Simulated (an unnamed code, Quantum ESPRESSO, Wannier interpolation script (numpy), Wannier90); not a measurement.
# Spin Hall response of SnSb, part 2 of 2

Aim: the intrinsic spin Hall conductivity of SnSb and its change with filling.

Quantum ESPRESSO and Wannier90; PBE, plane waves, spinors with spin–orbit coupling; Wannier interpolation.

So far. Step 2 (Self-consistent run): The run, held to time reversal, converged; its Fermi energy lies at 10.34 eV on this program's zero.

## (7) Check of the interpolation

Level of this step: PBE plane-wave DFT on spinors with spin-orbit coupling, PseudoDojo norm-conserving fully relativistic potentials; Wannier interpolation (Wannier90).

Before any sum the model is held against the path.

Input file w.win:

```
(the same file with)
geninterp = true
```

The run is started by

```
$ OMP_NUM_THREADS=1 postw90.x w > geninterp.out
```

Output:

```text
[excerpt: banners, tables of k-points and intermediate centres left out]
                                    SYSTEM
                                    ------
                              Lattice Vectors (Ang)
                    a_1     3.099846   0.000000   0.000000
                    a_2     0.000000   3.099846   0.000000
                    a_3     0.000000   0.000000   6.062157
                   Unit Cell Volume:      58.25156  (Ang^3)
                        Reciprocal-Space Vectors (Ang^-1)
                    b_1     2.026934   0.000000   0.000000
                    b_2     0.000000   2.026934   0.000000
                    b_3     0.000000   0.000000   1.036460
 *----------------------------------------------------------------------------*
 |   Site       Fractional Coordinate          Cartesian Coordinate (Ang)     |
 +----------------------------------------------------------------------------+
 | sn   1   0.00000   0.00000   0.00000   |    0.00000   0.00000   0.00000    |
 | sb   1   0.00000   0.00000   0.50000   |    0.00000   0.00000   3.03108    |
 *----------------------------------------------------------------------------*
 *-------------------------------- POSTW90 -----------------------------------*
 |  Number of Wannier Functions               :                16             |
 |  Number of electrons per state             :                 1             |
 |  Scissor shift applied to conduction bands :             0.000             |
 |  Number of valence bands                   :       not defined             |
 |  Fermi energy (eV)                         :             0.000             |
 |  Output verbosity (1=low, 5=high)          :                 1             |
 |  Timing Level (1=low, 5=high)              :                 1             |
[... cut ...]
 *----------------------------------------------------------------------------*
 *----------------------------------------------------------------------------*
 *------------------------Generic Band Interpolation--------------------------*
 |  Compute Properties at given k-points      :                 T             |
 |  Calculate band gradients                  :                 F             |
 |  Write data into a single file             :                 T             |
 *----------------------------------------------------------------------------*
 *---------------------------------- K-MESH ----------------------------------*
 +----------------------------------------------------------------------------+
 |                    Distance to Nearest-Neighbour Shells                    |
 |                    ------------------------------------                    |
 |          Shell             Distance (Ang^-1)          Multiplicity         |
 |          -----             -----------------          ------------         |
 +----------------------------------------------------------------------------+
 | The b-vectors are chosen automatically                                     |
 | The following shells are used:                       1,  2                 |
 +----------------------------------------------------------------------------+
 |                        Shell   # Nearest-Neighbours                        |
 |                        -----   --------------------                        |
 |                          1               2                                 |
 |                          2               4                                 |
 +----------------------------------------------------------------------------+
 | Completeness relation is fully satisfied [Eq. (B1), PRB 56, 12847 (1997)]  |
 +----------------------------------------------------------------------------+
 |                  b_k Vectors (Ang^-1) and Weights (Ang^2)                  |
 |                  ----------------------------------------                  |
 |            No.         b_k(x)      b_k(y)      b_k(z)        w_b           |
 |            ---        --------------------------------     --------        |
 +----------------------------------------------------------------------------+
 |                           b_k Directions (Ang^-1)                          |
 |                           -----------------------                          |
 |            No.           x           y           z                         |
 |            ---        --------------------------------                     |
 +----------------------------------------------------------------------------+
 Reading restart information from file w.chk :
 written on   at 01:02:50 ... done
 *---------------------------------------------------------------------------*
 |                      Generic Band Interpolation routines                  |
 *---------------------------------------------------------------------------*
 |                                All done.                                  |
 *---------------------------------------------------------------------------*
 *===========================================================================*
 *===========================================================================*
 All done: postw90 exiting
```

Wannier model against the run's bands. The electronic bands at the labelled points (eV, zero at the Fermi level; # counts the bands kept):

```
  point     #5     #6     #7     #8     #9    #10    #11    #12
      Γ   3.38   3.38   4.10   4.10   4.92   4.92   6.57   6.57
halfway  -1.74  -1.74   1.34   1.34   4.58   4.58   5.81   5.81
      X  -3.21  -3.21  -2.23  -2.23   1.82   1.82   5.73   5.73
halfway  -2.31  -2.31  -1.52  -1.52   0.50   0.50   5.23   5.23
      M  -2.28  -2.28  -1.88  -1.88  -1.44  -1.44  -1.01  -1.01
halfway  -1.18  -1.18  -0.51  -0.51   1.89   1.89   3.12   3.12
      Γ   3.38   3.38   4.10   4.10   4.92   4.92   6.57   6.57
halfway   2.41   2.41   3.72   3.72   4.28   4.28   6.16   6.16
      Z  -0.81  -0.81   3.85   3.85   4.50   4.50   5.72   5.72
halfway  -0.72  -0.72   0.14   0.14   0.44   0.44   5.07   5.07
      R  -3.30  -3.30   0.89   0.89   1.58   1.58   6.57   6.57
```

The same for DFT:

```
point     #5     #6     #7     #8     #9    #10    #11    #12
    Γ   3.38   3.38   4.10   4.10   4.92   4.92   6.57   6.57
    X  -3.10  -3.10  -2.52  -2.52   2.54   2.54   5.76   5.76
    M  -2.10  -2.10  -1.19  -1.19  -0.46  -0.46  -0.19  -0.19
    Γ   3.38   3.38   4.10   4.10   4.92   4.92   6.57   6.57
    Z  -0.68  -0.68   3.86   3.86   4.51   4.51   5.73   5.73
    R  -3.67  -3.67   1.04   1.04   1.81   1.81   5.77   5.77
```

Read from the output:

```
miss along the path near the Fermi energy, r.m.s.  : 0.2313 eV
miss along the path near the Fermi energy, largest : 0.8541 eV
```

## (8) Interpolation on dense meshes

The spin Berry curvature peaks sharply where spin–orbit coupling splits states near the Fermi energy, so the sum is repeated on finer meshes, and a temperature smooths the occupation step.

A script takes Wannier90's subspace and gauge as they are, with no iterations of its own, and reads the exact spin matrices. Pairs of states closer than 0.02 eV are damped in the spin and orbital sums (the key broadening serves the optics alone). Meshes are rounded to multiples of the Wannier mesh, and the results are averaged over the point group, which imposes its zeros and equalities. 

Input file berry.in:

```
seed = w
model = wannier90
reduce_mesh = true
fermi_energy = 10.34327
temperature = 300
threads = 4
electrons = 9
meshes = 30 30 18  65 65 39  95 95 57
outer_window = -1.71 19.28
frozen_window = -1.71 13.29
broadening = 0.05
```

The run is started by

```
$ python berry.py berry.in
```

Output:

```text
Wannier interpolation of Berry-phase quantities

 bands 26, functions 16, k-points 75 (5 5 3), neighbours 6
 states in the outer window: 16 to 24; frozen: 6 to 14
 subspace: Omega_I = 28.3152 A^2 [...]; least singular value of the projections 6.05e-03; [...]; share on the trial orbitals 0.9818
 total spread 44.4324 A^2
   n      centre (A)                     spread (A^2)
   1    0.0000    0.0000    0.0000     1.7908
   2    0.0000    0.0000    0.0000     1.7908
   3    0.0000    0.0000    0.0000     2.8544
   4    0.0000    0.0000    0.0000     2.8544
   5    0.0000   -0.1033    0.0000     4.1912
   6    0.0000   -0.1033    0.0000     4.1912
[...]
sums are averaged over 32 operations of the point group (16 with time reversal)
 Fermi level of the model for 9 electrons at 300 K: 10.1846 eV (-159 meV from the typed one)
 model ready after 1 s

 anomalous Hall conductivity at the Fermi level (S/cm)
   mesh            T = 0: yz          zx          xy    |  T: yz          zx          xy       seconds   points summed
   30   30   18          0.0         0.0         0.0  |         0.0         0.0         0.0       2.2     16200
   65   65   39          0.0         0.0         0.0  |         0.0         0.0         0.0       2.0     14700
   95   95   57          0.0         0.0         0.0  |         0.0         0.0         0.0       5.4     41250
 mesh 30 30 18: spin Hall z:xy x:yz y:zx    -339.4    -220.9    -226.3; orbital    -916.4   -1037.3   -1133.0; Nernst   0.000   0.000   0.000
 mesh 65 65 39: spin Hall z:xy x:yz y:zx    -363.5    -236.8    -252.5; orbital   -1037.6   -1014.0   -1223.0; Nernst   0.000   0.000   0.000
 mesh 95 95 57: spin Hall z:xy x:yz y:zx    -359.0    -231.1    -241.2; orbital   -1010.6   -1019.6   -1193.6; Nernst   0.000   0.000   0.000
 largest part removed by the averaging on the shifted mesh 30 30 18 (noise of model and mesh): ahc 0, shc 44, ohc 62

 at the Fermi level, T = 300 K: states below 9.002, density of states 1.139 /eV a cell
[...]
plasma energies xx yy zz (eV):   10.510   10.510    8.967
[...]
spin Hall conductivity ((hbar/e) S/cm); rows current, columns field
   x         0.0        0.0        0.0
             0.0        0.0     -231.1
             0.0      241.2        0.0
   y         0.0        0.0      231.1
             0.0        0.0        0.0
          -241.2        0.0        0.0
   z         0.0     -359.0        0.0
           359.0        0.0        0.0
             0.0        0.0        0.0
 orbital (atom-centred) Hall conductivity ((hbar/e) S/cm); rows current, columns field
   x         0.0        0.0        0.0
             0.0        0.0    -1019.6
             0.0     1193.6        0.0
   y         0.0        0.0     1019.6
             0.0        0.0        0.0
         -1193.6        0.0        0.0
   z         0.0    -1010.6        0.0
          1010.6        0.0        0.0
             0.0        0.0        0.0
[...]
done after 11 s
```

The job ended after 11 s (4 threads; peak memory 0.12 GiB; 42 s of CPU time).

The model misses the run's bands near the Fermi energy by more than 50 meV r.m.s. or 400 meV, so its sums are not taken as properties.

Read from the output:

```yaml
least_singular_value_of_the_projections: 0.006046
miss_along_the_path_near_the_fermi_energy_r_m_s: 0.2313 eV
miss_along_the_path_near_the_fermi_energy_largest: 0.8541 eV
```

## (9) Spin Hall conductivity by postw90

postw90 gives one component by its own formula, as a check of size and sign.

Input file w.win:

```
(the same file with)
berry = true
berry_task = shc
shc_method = qiao
berry_kmesh = 40 40 24
shc_alpha = 1
shc_beta = 2
shc_gamma = 3
kubo_adpt_smr = false
kubo_smr_fixed_en_width = 0.05
fermi_energy_min = 9.3433
fermi_energy_max = 11.3433
fermi_energy_step = 0.1
```

The run is started by

```
$ OMP_NUM_THREADS=1 mpirun -n 4 postw90.x w > shc.out
```

Output:

```text
[excerpt: banners, tables of k-points and intermediate centres left out]
                                    SYSTEM
                                    ------
                              Lattice Vectors (Ang)
                    a_1     3.099846   0.000000   0.000000
                    a_2     0.000000   3.099846   0.000000
                    a_3     0.000000   0.000000   6.062157
                   Unit Cell Volume:      58.25156  (Ang^3)
                        Reciprocal-Space Vectors (Ang^-1)
                    b_1     2.026934   0.000000   0.000000
                    b_2     0.000000   2.026934   0.000000
                    b_3     0.000000   0.000000   1.036460
 *----------------------------------------------------------------------------*
 |   Site       Fractional Coordinate          Cartesian Coordinate (Ang)     |
 +----------------------------------------------------------------------------+
 | sn   1   0.00000   0.00000   0.00000   |    0.00000   0.00000   0.00000    |
 | sb   1   0.00000   0.00000   0.50000   |    0.00000   0.00000   3.03108    |
 *----------------------------------------------------------------------------*
 *-------------------------------- POSTW90 -----------------------------------*
 |  Number of Wannier Functions               :                16             |
 |  Number of electrons per state             :                 1             |
 |  Scissor shift applied to conduction bands :             0.000             |
 |  Number of valence bands                   :       not defined             |
 |  Fermi energy     :      21 steps from    9.343 to   11.343 eV             |
 |  Output verbosity (1=low, 5=high)          :                 1             |
 |  Timing Level (1=low, 5=high)              :                 1             |
[... cut ...]
 +----------------------------------------------------------------------------+
 | Completeness relation is fully satisfied [Eq. (B1), PRB 56, 12847 (1997)]  |
 +----------------------------------------------------------------------------+
 |                  b_k Vectors (Ang^-1) and Weights (Ang^2)                  |
 |                  ----------------------------------------                  |
 |            No.         b_k(x)      b_k(y)      b_k(z)        w_b           |
 |            ---        --------------------------------     --------        |
 +----------------------------------------------------------------------------+
 |                           b_k Directions (Ang^-1)                          |
 |                           -----------------------                          |
 |            No.           x           y           z                         |
 |            ---        --------------------------------                     |
 +----------------------------------------------------------------------------+
 Reading restart information from file w.chk :
 written on   at 01:02:50 ... done
 Reading overlaps from w.mmn in get_AA_R
 Reading spin matrices from w.spn in get_SS_R : Created
 Reading spin matrices from w.spn in get_SHC_R : Created
 Reading overlaps from w.mmn in get_SHC_R
 Properties calculated in module  b e r r y
   * Spin Hall Conductivity
     Qiao's SHC (Phys.Rev.B 98.214402)
     Fermi energy scan
 Calculation started
   k-points       wall      diff
 Interpolation grid: 40 40 24
 Using fixed smearing
       fixed smearing width    0.050 eV
 Output data files related to Spin Hall conductivity:
   * w-shc-fermiscan.dat
 All done: postw90 exiting
```

T = 0 K, mesh [40, 40, 24]. Spin Hall conductivity, z:xy against shift of the Fermi energy, zero at the Fermi energy typed for the model:

```
shift of the Fermi energy (eV)  spin Hall conductivity, z:xy ((hbar/e) S/cm)
                        -1.000                                          -143
                        -0.900                                         -31.1
                        -0.800                                          20.8
                        -0.700                                          -149
                        -0.600                                          -179
                        -0.500                                          -240
                        -0.400                                          -344
                        -0.300                                          -392
                        -0.200                                          -385
                        -0.100                                          -333
                         0.000                                          -331
                         0.100                                          -325
                         0.200                                          -313
                         0.300                                          -276
                         0.400                                          -313
                         0.500                                          -259
                         0.600                                          -231
                         0.700                                          -239
                         0.800                                          -235
                         0.900                                          -249
                         1.000                                          -258
```

The scan is centred on the Fermi energy typed for the model. At zero temperature and on this coarse mesh it is a rough check.

## (10) Results

```json
{
  "Hall conductivities": "none obtained"
}
```

What this shows: No Hall value is taken from this chain: the model missed its limits, as told above.

[Logs and program files are shortened in this print: banners, set-up blocks, solver, clock and traceback lines can be left out without a mark of their own.]

[Logs are printed without paths, hosts, clocks, repeated set-up lines and the standing remarks that a program may print on its own settings, such as how far it seeks lower states.]

[Hosts, paths, dates, database ids (printed as entryN), source tags and the programs' standing remarks are cut or masked in the printed files.]

[Where a cell is said to come from a database of computed structures, the database is the Materials Project.]

[Lattice constants of own cells that a recipe calls measured were typed without a cited source.]

[This study's Quantum ESPRESSO runs used version 7.5.]
